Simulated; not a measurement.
Consider EuGa4, space group I4/mmm.

Symmetry: I4/mmm, No. 139, tetragonal system. Conventional cell: a = 4.420 Å, b = 4.420 Å, c = 10.720 Å, α = 90.00°, β = 90.00°, γ = 90.00°. Nearest to Eu lie 16 Ga at 3.38 to 3.47 Å. Ga has 8 Ga at 2.61 to 3.13 Å and 4 Eu at 3.47 Å nearest. Nearest to Ga lie 5 Ga at 2.57 to 2.61 Å and 4 Eu at 3.38 Å. Farther neighbours are not listed.

```yaml
crystal:
  lattice:
    - [-2.21000, 2.21000, 5.36000]
    - [2.21000, -2.21000, 5.36000]
    - [2.21000, 2.21000, -5.36000]
  atoms:
    - { symbol: Eu, position: [0.00000, 0.00000, 0.00000] }
    - { symbol: Ga, position: [0.75000, 0.25000, 0.50000] }
    - { symbol: Ga, position: [0.25000, 0.75000, 0.50000] }
    - { symbol: Ga, position: [0.38000, 0.38000, 0.00000] }
    - { symbol: Ga, position: [0.62000, 0.62000, 0.00000] }
```

Computed with an electronic-structure code: LDA with U = 6 eV on Eu f; plane-wave spin-polarised DFT, collinear, default PAW files, self-consistent single point. Run with cutoff 420 eV, 12×12×12 k-mesh, Fermi-Dirac occupations, smearing width 0.15 eV, initial order ferro +, supercell matrix ([1, 0, 0], [0, 1, 0], [0, 0, 1]), start orbitals atoms, PAW set soft 2, starting moments 7 0 0 0 0 μB. The run is spin-polarised. Functional: LDA with U = 6 eV on Eu f. The cell is a database entry; whether it is the phase that this substance takes at low temperature was not checked, so the results belong to this structure alone. The 4f shell is half filled, so it carries no orbital moment to first order.

The database entry behind the starting cell differs from later determinations by our own check (about 0.5 % long), so it need not match the best structure at ambient conditions.

Q: Give the site moment at this level of theory.

By Hund's rule a half-filled 4f shell holds seven parallel spins, so Eu carries about 7 μB. The site moments add up to 6.91 μB, near the cell's 7.03 μB; the rest lies between the atoms. Symmetry leaves 3 kinds of site among the 5 atoms, and equivalent atoms carry values of equal size. Of the site moment by atom, the largest in size is 6.95 μB, on Eu1.

Site moment by atom:

| atom | site moment (μB) |
| --- | --- |
| Eu1 | 6.95 |
| Ga2 | -0.01 |
| Ga3 | -0.01 |
| Ga4 | -0.01 |
| Ga5 | -0.01 |

The run (SCF, LDA+U, spin-polarised, EuGa4, 5 atoms, k-mesh 12×12×12, cutoff 420 eV) took 74 s on 4 threads of Arm Neoverse V1, shared host.

[Logs and program files are shortened in this print: banners, set-up blocks, solver, clock and traceback lines can be left out without a mark of their own.]

[Logs are printed without paths, hosts, clocks, repeated set-up lines and the standing remarks that a program may print on its own settings, such as how far it seeks lower states.]

[Hosts, paths, dates, database ids (printed as entryN), source tags and the programs' standing remarks are cut or masked in the printed files.]

[Where a cell is said to come from a database of computed structures, the database is the Materials Project.]
